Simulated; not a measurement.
# SiC (F-43m): P_C, q = −1

Wanted: the geometry of P_C at charge −1 in SiC (F-43m), and the states that it brings. We take a cell of 54 host atoms with 1 C taken out and 1 P put in.

Program: an electronic-structure code. Level of theory: plane-wave PAW DFT, r2SCAN; relaxation and single points of a defect supercell at fixed charge in a uniform background. Results are calculated unless marked as measured.

**1. The starting structure**

The cell holds 54 atoms: 27 Si, 26 C and 1 P. Cell: a = 9.242 Å, b = 9.242 Å, c = 9.242 Å, α = 60.0°, β = 60.0°, γ = 60.0°. It derives from SiC (space group F-43m). Nearest the centre at fractional (0.417, 0.417, 0.417): P28 at 0.00 Å, Si29 at 1.89 Å, Si33 at 1.89 Å, Si45 at 1.89 Å, Si27 at 1.89 Å, C46 at 3.08 Å, C34 at 3.08 Å, C16 at 3.08 Å. The cell carries charge −1.

Structure file:

```xyz
54
Lattice="0.0000 6.5349 6.5349 6.5349 0.0000 6.5349 6.5349 6.5349 0.0000" Properties=species:S:1:pos:R:3 pbc="T T T"
Si    0.0000    0.0000    0.0000
C     1.0891    1.0891    1.0891
Si    2.1783    2.1783    0.0000
C     3.2674    3.2674    1.0891
Si    4.3566    4.3566    0.0000
C     5.4457    5.4457    1.0891
Si    2.1783    0.0000    2.1783
C     3.2674    1.0891    3.2674
Si    4.3566    2.1783    2.1783
C     5.4457    3.2674    3.2674
Si    6.5349    4.3566    2.1783
C     7.6240    5.4457    3.2674
Si    4.3566    0.0000    4.3566
C     5.4457    1.0891    5.4457
Si    6.5349    2.1783    4.3566
C     7.6240    3.2674    5.4457
Si    8.7132    4.3566    4.3566
C     9.8023    5.4457    5.4457
Si    0.0000    2.1783    2.1783
C     1.0891    3.2674    3.2674
Si    2.1783    4.3566    2.1783
C     3.2674    5.4457    3.2674
Si    4.3566    6.5349    2.1783
C     5.4457    7.6240    3.2674
Si    2.1783    2.1783    4.3566
C     3.2674    3.2674    5.4457
Si    4.3566    4.3566    4.3566
P     5.4457    5.4457    5.4457
Si    6.5349    6.5349    4.3566
C     7.6240    7.6240    5.4457
Si    4.3566    2.1783    6.5349
C     5.4457    3.2674    7.6240
Si    6.5349    4.3566    6.5349
C     7.6240    5.4457    7.6240
Si    8.7132    6.5349    6.5349
C     9.8023    7.6240    7.6240
Si    0.0000    4.3566    4.3566
C     1.0891    5.4457    5.4457
Si    2.1783    6.5349    4.3566
C     3.2674    7.6240    5.4457
Si    4.3566    8.7132    4.3566
C     5.4457    9.8023    5.4457
Si    2.1783    4.3566    6.5349
C     3.2674    5.4457    7.6240
Si    4.3566    6.5349    6.5349
C     5.4457    7.6240    7.6240
Si    6.5349    8.7132    6.5349
C     7.6240    9.8023    7.6240
Si    4.3566    4.3566    8.7132
C     5.4457    5.4457    9.8023
Si    6.5349    6.5349    8.7132
C     7.6240    7.6240    9.8023
Si    8.7132    8.7132    8.7132
C     9.8023    9.8023    9.8023
```

Known beforehand: the electronic dielectric constant, 7.06, and the static one, 10.43, computed on the host (DFPT, PBEsol, on the r2SCAN cell), and a cell off the functional's own equilibrium shifts the ionic part.

The cell's shortest repeat is 9.2 Å.

Spin is on, and the cell's moment is fixed at 2 μB.

**2. Relaxation, r2SCAN**

Random displacements of about 0.05 Å break the site symmetry at the start, so that the relaxation can reach a distorted minimum if there is one. Forces are taken on a 2×2×2 shifted mesh. The cell holds 1 electron more than the neutral one, with a uniform background that keeps it neutral on the whole. The moment is locked at 2 μB to get this spin state; other moments, where tried, are runs of their own.

qm1_M2.relax/input.yaml reads:

```yaml
crystal:
  lattice:
    - [0.0, 2.17829624, 2.17829624]
    - [2.17829624, 0.0, 2.17829624]
    - [2.17829624, 2.17829624, 0.0]
  atoms:
    - { symbol: Si, position: [0.0, 0.0, 0.0] }
    - { symbol: C, position: [0.25, 0.25, 0.25] }
  supercell: [3, 3, 3]
  defects: [{ substitution: { at: 27, symbol: P } }]
total_charge: -1
basis:
  ecutwfc: 500
  xc_grid: 2
hamiltonian:
  xc: r2scan
  pseudopotentials: { kind: paw, paw: { folder: soft_1 } }
kpoints:
  mp_grid: { grid: [2, 2, 2], shift: [0.5, 0.5, 0.5] }
magnetization:
  spin_polarized: true
  initial_magnetization: 2
  spin_locking: { lock_magnetization: hard }
scf:
  occupations: { method: fixed }
  max_iter: 60
output:
  forces: true
  charged_corrections: { epsilon: 7.06, static_epsilon: 10.43 }
relax:
  f_tol: 0.02
  max_steps: 80
  random_displacement: { amplitude: 0.05, seed: 6164 }
checkpoint:
  write: "../qm1_M2.relax.run"
  compress: false
  write_wavefunctions: true
  write_every: 100000
```

Started as:

```sh
$ dft run input.yaml --threads 4 --pin off --max-ram 7536MiB --backend cpu --events-out ev --progress --plain --runs-dir out
```

Numbers of over 12 decimals in the logs are rounded to 6 here.

Log:

```text
[... repeated set-up lines and file paths are left out, and long positions are rounded to six places ...]
Warning: This run holds its total moment fixed (magnetization.spin_locking.lock_magnetization: hard) and mixes its density by anderson or broyden (scf.mixing.algorithm, typed or taken by auto). [...]
Engine: dft, x86_64-unknown-linux-gnu
Pseudopotentials: kind: paw
Pseudopotential: Si, paw, valence charge 4, recommended cutoff 500 eV (meta_gga), soft_1/Si.paw
Pseudopotential: C, paw, valence charge 4, recommended cutoff 500 eV (meta_gga), soft_1/C.paw
Pseudopotential: P, paw, valence charge 5, recommended cutoff 500 eV (meta_gga), soft_1/P.paw
Functional definition: r2SCAN
  parameter k0 = 0.174
  parameter k1 = 0.065
  parameter a1 = 4.9479
  exchange = r2scan_x(k0 = k0, k1 = k1, a1 = a1)
  correlation = r2scan_c
Crystal: 54 atoms, lattice volume = 558.142 Å³
Basis set: ecut = 500 eV, 14163 PW (Γ), exchange–correlation on 144×144×144 points (8 copies of the dense FFT grid, shifted against one another)
Bands: 164, of which v1, the nominal top of the filled ones, is band 109 counted from 1 (108 counted from 0)
Symmetry: 1 space group operations
k-points: 4 of 8 (time reversal used)
Non-local potential: Si, projectors of the file, l = 0: 2, l = 1: 2, l = 2: 1
Non-local potential: C, projectors of the file, l = 0: 2, l = 1: 2, l = 2: 1
Non-local potential: P, projectors of the file, l = 0: 2, l = 1: 2, l = 2: 1
PAW form: soft (Blöchl's): semilocal exchange-correlation on the pseudo side does not see the compensation charge
PAW frozen core: Si, regenerated for the run's functional (the file was generated under x = pbe(κ = 0.804, μ = 0.219515), c = pbe(β = 0.066725))
PAW frozen core: C, regenerated for the run's functional (the file was generated under x = pbe(κ = 0.804, μ = 0.219515), c = pbe(β = 0.066725))
PAW frozen core: P, regenerated for the run's functional (the file was generated under x = pbe(κ = 0.804, μ = 0.219515), c = pbe(β = 0.066725))
PAW one-centre angular grid: Si, 302 points (default); XC on 160 Gauss nodes
PAW one-centre angular grid: C, 302 points (default); XC on 219 of its mesh's 2255 points in the sphere
PAW one-centre angular grid: P, 302 points (default); XC on 160 Gauss nodes
Initial density: superposition of atomic densities (chi_scale 0.1, normalization cell)
Starting moments: Σ|m| = 2 μB on 54 of 54 sites
Initial wavefunctions: pseudopotential atomic-orbital guess
Functional: x = r2scan, c = r2scan; τ floored in thin density (d = 2e-4 eV/Å³)
SCF iter   1: F=—  HF=-24585.913174 eV  |F-HF|=—  |Δ(HF+E_count)|=         —  Δρ=7.12e-2 (↑6.92e-2 ↓7.12e-2)  dr2=1.35e2  dr2_τ=3.64e0  dr2_m=3.42e-2  M=2.000 μB ∫|m|=2.000 μB  β_m=1.20  ethr=3.10e-3  ⟨swp⟩=6.0  Hψ=4632  notcnv=0  defer=406
preconditioner: auto → Resta (q_TF=auto, 2.333 Å⁻¹)  ε∞=3.9  [insulator: Δε(μ)=0.225 eV  Ē_g=13.637 eV  n_scr=112 (ndim 8)  ℏωp=23.2 eV  f_vac=0.000  ε∞_Penn≈3.9]
spin=Collinear: Resta preconditioning applied to the charge; magnetization (m = ρ↑ − ρ↓) channel mixes plain (no charge-response kernel on spin).
SCF iter   2: F=—  HF=-24560.069157 eV  |F-HF|=—  |Δ(HF+E_count)|=    2.58e1  Δρ=4.12e-2 (↑4.12e-2 ↓4.12e-2)  dr2=4.45e1  dr2_τ=1.86e-1  dr2_m=1.07e-3  M=2.000 μB ∫|m|=2.027 μB  β_m=1.20  ethr=3.10e-3  ⟨swp⟩=3.0  Hψ=2312  notcnv=0  defer=416  κ⁻¹=1.0e0(r=1)
SCF iter   3: F=—  HF=-24551.717675 eV  |F-HF|=—  |Δ(HF+E_count)|=    8.35e0  Δρ=1.59e-2 (↑1.59e-2 ↓1.58e-2)  dr2=3.94e0  dr2_τ=1.76e-2  dr2_m=3.54e-4  M=2.000 μB ∫|m|=2.067 μB  β_m=1.20  ethr=3.10e-3  ⟨swp⟩=3.0  Hψ=2081  notcnv=0  defer=413  κ⁻¹=6.3e-2(r=2)
SCF iter   4: F=—  HF=-24552.021236 eV  |F-HF|=—  |Δ(HF+E_count)|=   3.04e-1  Δρ=1.02e-2 (↑1.02e-2 ↓1.02e-2)  dr2=1.35e0  dr2_τ=7.15e-3  dr2_m=1.25e-4  M=2.000 μB ∫|m|=2.059 μB  β_m=1.20  ethr=1.81e-3  ⟨swp⟩=2.8  Hψ=1906  notcnv=0  defer=418  κ⁻¹=4.0e-3(r=3)
SCF iter   5: F=—  HF=-24552.242136 eV  |F-HF|=—  |Δ(HF+E_count)|=   2.21e-1  Δρ=1.40e-3 (↑1.36e-3 ↓1.40e-3)  dr2=5.20e-2  dr2_τ=5.53e-4  dr2_m=9.19e-5  M=2.000 μB ∫|m|=2.045 μB  β_m=1.20  ethr=6.20e-4  ⟨swp⟩=3.8  Hψ=1718  notcnv=0  defer=424  κ⁻¹=7.7e-5(r=4)
SCF iter   6: F=—  HF=-24552.238766 eV  |F-HF|=—  |Δ(HF+E_count)|=   3.37e-3  Δρ=7.60e-4 (↑7.58e-4 ↓7.60e-4)  dr2=1.28e-2  dr2_τ=7.42e-5  dr2_m=3.29e-5  M=2.000 μB ∫|m|=2.046 μB  β_m=1.20  ethr=2.39e-5  ⟨swp⟩=4.0  Hψ=1676  notcnv=0  defer=424  κ⁻¹=7.4e-5(r=5)
SCF iter   7: F=—  HF=-24552.241191 eV  |F-HF|=—  |Δ(HF+E_count)|=   2.43e-3  Δρ=3.98e-4 (↑3.98e-4 ↓3.75e-4)  dr2=2.30e-3  dr2_τ=1.11e-5  dr2_m=5.07e-6  M=2.000 μB ∫|m|=2.046 μB  β_m=1.20  ethr=5.88e-6  ⟨swp⟩=3.5  Hψ=1834  notcnv=0  defer=424  κ⁻¹=6.5e-6(r=6)
SCF iter   8: F=—  HF=-24552.241467 eV  |F-HF|=—  |Δ(HF+E_count)|=   2.76e-4  Δρ=2.06e-4 (↑1.77e-4 ↓2.06e-4)  dr2=5.60e-4  dr2_τ=3.22e-6  dr2_m=5.30e-6  M=2.000 μB ∫|m|=2.046 μB  β_m=1.20  ethr=1.06e-6  ⟨swp⟩=3.0  Hψ=2170  notcnv=0  defer=424  κ⁻¹=2.6e-6(r=7)
SCF iter   9: F=—  HF=-24552.241686 eV  |F-HF|=—  |Δ(HF+E_count)|=   2.19e-4  Δρ=5.00e-5 (↑4.66e-5 ↓5.00e-5)  dr2=4.47e-5  dr2_τ=3.39e-7  dr2_m=8.20e-7  M=2.000 μB ∫|m|=2.045 μB  β_m=1.20  ethr=2.57e-7  ⟨swp⟩=2.0  Hψ=1786  notcnv=0  defer=424  κ⁻¹=4.7e-7(r=8)
SCF iter  10: F=—  HF=-24552.241694 eV  |F-HF|=—  |Δ(HF+E_count)|=   8.06e-6  Δρ=2.30e-5 (↑2.28e-5 ↓2.30e-5)  dr2=1.17e-5  dr2_τ=9.76e-8  dr2_m=1.39e-7  M=2.000 μB ∫|m|=2.046 μB  β_m=1.20  ethr=4.59e-9  ⟨swp⟩=5.5  Hψ=3957  notcnv=0  κ⁻¹=2.5e-7(r=8)
SCF iter  11: F=—  HF=-24552.241692 eV  |F-HF|=—  |Δ(HF+E_count)|=   2.20e-6  Δρ=1.00e-5 (↑1.00e-5 ↓9.85e-6)  dr2=1.91e-6  dr2_τ=1.63e-8  dr2_m=6.38e-8  M=2.000 μB ∫|m|=2.046 μB  β_m=1.20  ethr=4.59e-9  ⟨swp⟩=4.5  Hψ=3748  notcnv=0  κ⁻¹=4.4e-7(r=8)
SCF iter  12: F=-24552.241692 eV  HF=-24552.241692 eV  |F-HF|=9.90e-8  |Δ(HF+E_count)|=   1.14e-7  Δρ=5.39e-6 (↑5.39e-6 ↓5.16e-6)  dr2=4.14e-7  dr2_τ=3.16e-9  dr2_m=2.17e-9  M=2.000 μB ∫|m|=2.046 μB  ethr=8.75e-10  ⟨swp⟩=3.5  Hψ=3308  notcnv=0
SCF 1 converged in 12 iterations: F = -24552.241692 eV  dr2 = 4.14e-7
  greatest PAW one-centre occupation: 0.827 electrons in one spin orbital (limit 2), on the P atom at site 27 (counted from 0), in its partial waves of l = 0
relax step   1: F+E_penalty+E_count = -24552.24169203 eV  Δ(F+E_penalty+E_count) = +0.000e0 eV  max|allowed force component| = 7.470e0 eV/Å  Δτ_max = 0.0000 Å  (12 SCF iters, dr2 threshold 1.00e-5 eV, accepted)
[... the SCF cycles and remarks between the steps are left out from here to the last step ...]
[...]
SCF iter   3: F=—  HF=-24558.026775 eV  |F-HF|=—  |Δ(HF+E_count)|=   2.31e-5  Δρ=6.88e-5 (↑6.88e-5 ↓5.30e-5)  dr2=1.10e-4  dr2_τ=9.65e-8  dr2_m=6.43e-7  M=2.000 μB ∫|m|=2.040 μB  β_m=1.20  ethr=6.53e-8  ⟨swp⟩=2.2  Hψ=1649  notcnv=0  defer=423  κ⁻¹=1.1e-1(r=2)
SCF iter   4: F=—  HF=-24558.026776 eV  |F-HF|=—  |Δ(HF+E_count)|=   1.12e-6  Δρ=2.31e-5 (↑1.38e-5 ↓2.31e-5)  dr2=8.89e-6  dr2_τ=4.10e-8  dr2_m=2.67e-7  M=2.000 μB ∫|m|=2.040 μB  β_m=1.20  ethr=5.06e-8  ⟨swp⟩=2.0  Hψ=1790  notcnv=0  defer=424  κ⁻¹=1.5e-2(r=3)
SCF iter   5: F=—  HF=-24558.026559 eV  |F-HF|=—  |Δ(HF+E_count)|=   2.17e-4  Δρ=7.84e-6 (↑7.84e-6 ↓7.81e-6)  dr2=1.45e-6  dr2_τ=3.97e-9  dr2_m=8.88e-9  M=2.000 μB ∫|m|=2.040 μB  β_m=1.20  ethr=4.08e-9  ⟨swp⟩=2.2  Hψ=1792  notcnv=0  defer=424  κ⁻¹=3.1e-3(r=4)
SCF iter   6: F=—  HF=-24558.026560 eV  |F-HF|=—  |Δ(HF+E_count)|=   3.62e-7  Δρ=3.74e-6 (↑3.74e-6 ↓3.51e-6)  dr2=1.99e-7  dr2_τ=1.02e-9  dr2_m=1.00e-8  M=2.000 μB ∫|m|=2.040 μB  β_m=1.20  ethr=6.65e-10  ⟨swp⟩=2.2  Hψ=1574  notcnv=0  defer=424  κ⁻¹=1.2e-3(r=5)
SCF iter   7: F=—  HF=-24558.026560 eV  |F-HF|=—  |Δ(HF+E_count)|=   1.71e-7  Δρ=2.05e-6 (↑2.05e-6 ↓1.75e-6)  dr2=5.48e-8  dr2_τ=2.55e-10  dr2_m=2.04e-9  M=2.000 μB ∫|m|=2.040 μB  β_m=1.20  ethr=4.59e-11  ⟨swp⟩=4.5  Hψ=3752  notcnv=0  κ⁻¹=3.9e-4(r=6)
SCF iter   8: F=—  HF=-24558.026560 eV  |F-HF|=—  |Δ(HF+E_count)|=   4.48e-8  Δρ=9.34e-7 (↑9.34e-7 ↓9.08e-7)  dr2=1.46e-8  dr2_τ=5.52e-11  dr2_m=2.87e-10  M=2.000 μB ∫|m|=2.040 μB  β_m=1.20  ethr=2.51e-11  ⟨swp⟩=3.8  Hψ=3263  notcnv=0  κ⁻¹=7.7e-5(r=7)
SCF iter   9: F=-24558.026560 eV  HF=-24558.026560 eV  |F-HF|=6.77e-10  |Δ(HF+E_count)|=   8.46e-9  Δρ=3.28e-7 (↑3.28e-7 ↓3.18e-7)  dr2=1.30e-9  dr2_τ=7.57e-12  dr2_m=7.99e-11  M=2.000 μB ∫|m|=2.040 μB  ethr=6.70e-12  ⟨swp⟩=3.0  Hψ=2864  notcnv=0
SCF 12 converged in 9 iterations: F = -24558.026560 eV  dr2 = 1.30e-9
relax step  12: F+E_penalty+E_count = -24558.02655990 eV  Δ(F+E_penalty+E_count) = +2.679e-5 eV  max|allowed force component| = 1.415e-2 eV/Å  Δτ_max = 0.0034 Å  (9 SCF iters, accepted)
NSCF: frozen V_eff on 4 k-points
the band table was solved once a step of the walk had ended and its energy, with any forces and stress, was formed, with the checks that follow a solve (7738 applications of the Hamiltonian). They found nothing against the state; [...]
iter 1 solved again at ethr=1.00e-12 eV; its pass at ethr=3.10e-3 eV (dr2=1.30e-9 eV) is discarded
SCF iter   1: F=—  HF=-24558.026560 eV  |F-HF|=—  |Δ(HF+E_count)|=         —  Δρ=3.28e-7 (↑3.28e-7 ↓3.20e-7)  dr2=1.29e-9  dr2_τ=7.53e-12  dr2_m=8.05e-11  M=2.000 μB ∫|m|=2.040 μB  β_m=1.20  ethr=1.00e-12  ⟨swp⟩=2.0  Hψ=4467  notcnv=0
SCF iter   2: F=-24558.026560 eV  HF=-24558.026560 eV  |F-HF|=3.06e-10  |Δ(HF+E_count)|=  7.79e-10  Δρ=2.45e-7 (↑2.45e-7 ↓2.29e-7)  dr2=8.93e-10  dr2_τ=3.20e-12  dr2_m=1.11e-11  M=2.000 μB ∫|m|=2.040 μB  ethr=1.00e-12  ⟨swp⟩=2.0  Hψ=2137  notcnv=0
SCF 13 converged in 2 iterations: F = -24558.026560 eV  dr2 = 8.93e-10
NSCF: frozen V_eff on 4 k-points
the band table was solved once a step of the walk had ended and its energy, with any forces and stress, was formed, with the checks that follow a solve (4934 applications of the Hamiltonian). They found nothing against the state; [...]
SCF converged after 2 iterations
Stability not checked: this state was not tested for a lower state beside it, because the mixer in use, unlike msr1, does not test its closes by its own steps (another_mixer; see scf.mixing.algorithm and scf.lower_state_search)
Magnetization: 2.0000 μB (110.0000 up, 108.0000 down)
Absolute magnetization: 2.0419 μB (∫|ρ↑−ρ↓|, with the PAW one-centre terms)
Spin contamination: 0.0053 ħ² per cell (⟨S²⟩ above its minimum at these occupations)
Per-site moments (μB) at R_I (Å): [(0.00692421, 0.777828), (0.00648667, 0.778438), (0.00931346, 0.768039), [... 51 left out ...]
Free energy (F): -24558.026560 eV
Harris-Foulkes:  -24558.026560 eV  (|F-HF|=3.06e-10)
Internal energy: -24558.026560 eV  (E = F + TS)
E sigma→0 (E₀):  -24558.026560 eV
Fermi energy:    12.102420 (↑ 12.509208, ↓ 9.485177) eV
--- Per-component energies (eV) ---
  E_band       = 733.883149
  E_kinetic    = 3636.745768
  E_local      = -2505.199996  (includes V_loc(G=0)·N_el)
  E_nonlocal   = 1205.210446
  E_hartree    = 857.442040
  E_xc         = -2780.457327
  E_vxc        = -3211.419329  (∫ρ·V_xc dr)
  E_paw        = -17205.061391  (= ΣΔE_a)
  E_vpaw       = -255.719284  (= ΣTr[D̂ρ^β])
  E_aug_tail   = 0.000390  (compensation charges beyond the density's cutoff)
  E_vtau       = 149.381068  (kinetic-family band-sum trace: ∫τ·v_τ [+ j·A + Jᵃ·Aᵃ] dr)
  E_ewald      = -7763.907834
  E_core_change = -2.798657  (= ΣΔE_core)
  E_smearing   = -0.000000  (= −TS)
  E_closure    = 0.000000  (closes the sum)
  E_deformation_potential = -18.294961  (in the stress; not in F)
  Σ components = -24558.026560   (vs F -24558.026560, Δ=0.00e0)
--- Forces (eV/Å), atoms counted from 1 ---
  atom   1  Si     0.00991125    -0.00122622    -0.00294416
  atom   2  C      0.00055989     0.00092402    -0.00078517
  [... 9 atoms left out ...]
  atom  12  C     -0.00007340    -0.00259344     0.00182959
  [... 3 atoms left out ...]
  atom  16  C     -0.00124108     0.00185394    -0.00121350
  [... 10 atoms left out ...]
  atom  27  Si     0.00436438     0.00110789     0.00129793
  atom  28  P     -0.00842597    -0.00253333    -0.00071631
  atom  29  Si     0.00996862     0.01211539    -0.01014656
  atom  30  C     -0.00432028    -0.00446711     0.00382936
  [... 2 atoms left out ...]
  atom  33  Si     0.00561069    -0.00909023     0.01194159
  atom  34  C     -0.00259143     0.00377682    -0.00538288
  [... 10 atoms left out ...]
  atom  45  Si     0.01067014    -0.00306749    -0.00375164
  atom  46  C     -0.00239059    -0.00146956    -0.00006566
  [... 8 atoms left out ...]
  max |Σ_I F_I| component: 4.78e-3 eV/Å
--- Charged-cell corrections in eV (Makov–Payne, q = -1.000 e, ε = 10.430) ---
  F (periodic)     = -24558.026560  (uncorrected; the corrections below are reported, never added to it)
  E_corr1          = +0.242156  (monopole, q²α_M/2εL)
  F Makov-Payne    = -24557.784404  (F + E_corr1; no measured alignment; for a localised charge, not one spread in a band: unchecked)
  no potential alignment in this run, which stands beside a crystal: run the host's input off dft write-host-input, and read the two finished runs by dft place-levels (neither reads a slab, a wire or a sheet, whose cell leaves a vacuum)
--- Band table (eV; the first three rows and the last of 8) ---
  k-point 0 ↑: bands = ["-6.6599", "-5.5622", "-4.8910", "-4.8905", [... 156 left out ...] "18.3582", "18.3604", "18.3804", "18.5746"]
  k-point 1 ↑: bands = ["-6.2901", "-5.9151", "-5.5509", "-5.2197", [... 156 left out ...] "18.1407", "18.2289", "18.3064", "18.3561"]
  [... further k-points left out ...]
--- Relaxed structure (12 steps of the walk, 12 accepted, 0 SCFs on fresh bases) ---
  F+E_penalty+E_count = -24558.02655990 eV   max|allowed force component| = 1.415e-2 eV/Å
  atoms:
    - { symbol: Si, position: [-0.000490, 0.000119, -0.000357] }
    - { symbol: C, position: [0.082622, 0.083639, 0.083194] }
    [... 9 atoms left out ...]
    - { symbol: C, position: [0.078536, 0.417281, 0.753373] }
    [... 3 atoms left out ...]
    - { symbol: C, position: [0.078502, 0.753810, 0.416887] }
    [... 10 atoms left out ...]
    - { symbol: Si, position: [0.318152, 0.319093, 0.318640] }
    - { symbol: P, position: [0.414392, 0.414714, 0.414234] }
    - { symbol: Si, position: [0.322605, 0.323994, 0.696692] }
    - { symbol: C, position: [0.415923, 0.416990, 0.754104] }
    [... 2 atoms left out ...]
    - { symbol: Si, position: [0.322537, 0.697225, 0.323549] }
    - { symbol: C, position: [0.415924, 0.754531, 0.416568] }
    [... 10 atoms left out ...]
    - { symbol: Si, position: [0.697592, 0.323182, 0.322745] }
    - { symbol: C, position: [0.753183, 0.417164, 0.416714] }
    [... 8 atoms left out ...]
```

It took 4.8 min on 4 threads of Intel Xeon 6975P-C (Granite Rapids), shared host; peak memory 3.3 GiB; 18 min of CPU time.

Relaxation path:

```tsv
step	energy less that of the first step (eV)	largest force component (eV/Å)
1	0.0000	7.4704
2	-5.0152	2.0488
3	-5.7228	0.4641
4	-5.7697	0.2142
5	-5.7810	0.1270
6	-5.7842	0.0582
7	-5.7848	0.0155
8	-5.7848	0.0156
9	-5.7849	0.0052
10	-5.7849	0.0035
11	-5.7849	0.0040
12	-5.7849	0.0142
```

The atoms that moved most (Å, from the sites as typed, ahead of the random displacement, the mean shift of all atoms taken out):

```tsv
atom	dx	dy	dz	length
Si27	-0.190	-0.189	-0.188	0.327
Si45	-0.136	0.140	0.140	0.240
Si33	0.135	-0.128	0.133	0.229
Si29	0.135	0.133	-0.127	0.228
C26	-0.027	-0.028	0.028	0.048
C22	-0.027	0.028	-0.028	0.048
C10	0.027	-0.028	-0.028	0.048
P28	-0.029	-0.024	-0.024	0.045
```

The largest force component ends at 0.0142 eV/Å, within the tolerance of 0.02 eV/Å. The energy fell by 5.78 eV, counted from the randomly displaced start.

Neighbours of P28 at the end:

```tsv
atom	distance (Å)
Si29	2.132
Si33	2.132
Si45	2.137
Si27	2.169
C26	3.082
C22	3.082
C10	3.087
C44	3.112
C40	3.112
C32	3.113
C24	3.113
C16	3.119
C12	3.119
C46	3.154
C34	3.158
C30	3.159
```

(Part 1 of 2 ends here.)

[Logs are printed without paths, hosts, clocks, repeated set-up lines and the standing remarks that a program may print on its own settings, such as how far it seeks lower states.]

[Hosts, paths, dates, database ids (printed as entryN), source tags and the programs' standing remarks are cut or masked in the printed files.]

[A defect's name tells the site on which it was built; relaxed atoms can leave that site.]

[For some hosts the program warned that the k-mesh of the response run may be too coarse for force constants and the static dielectric constant; such warnings are not shown here.]
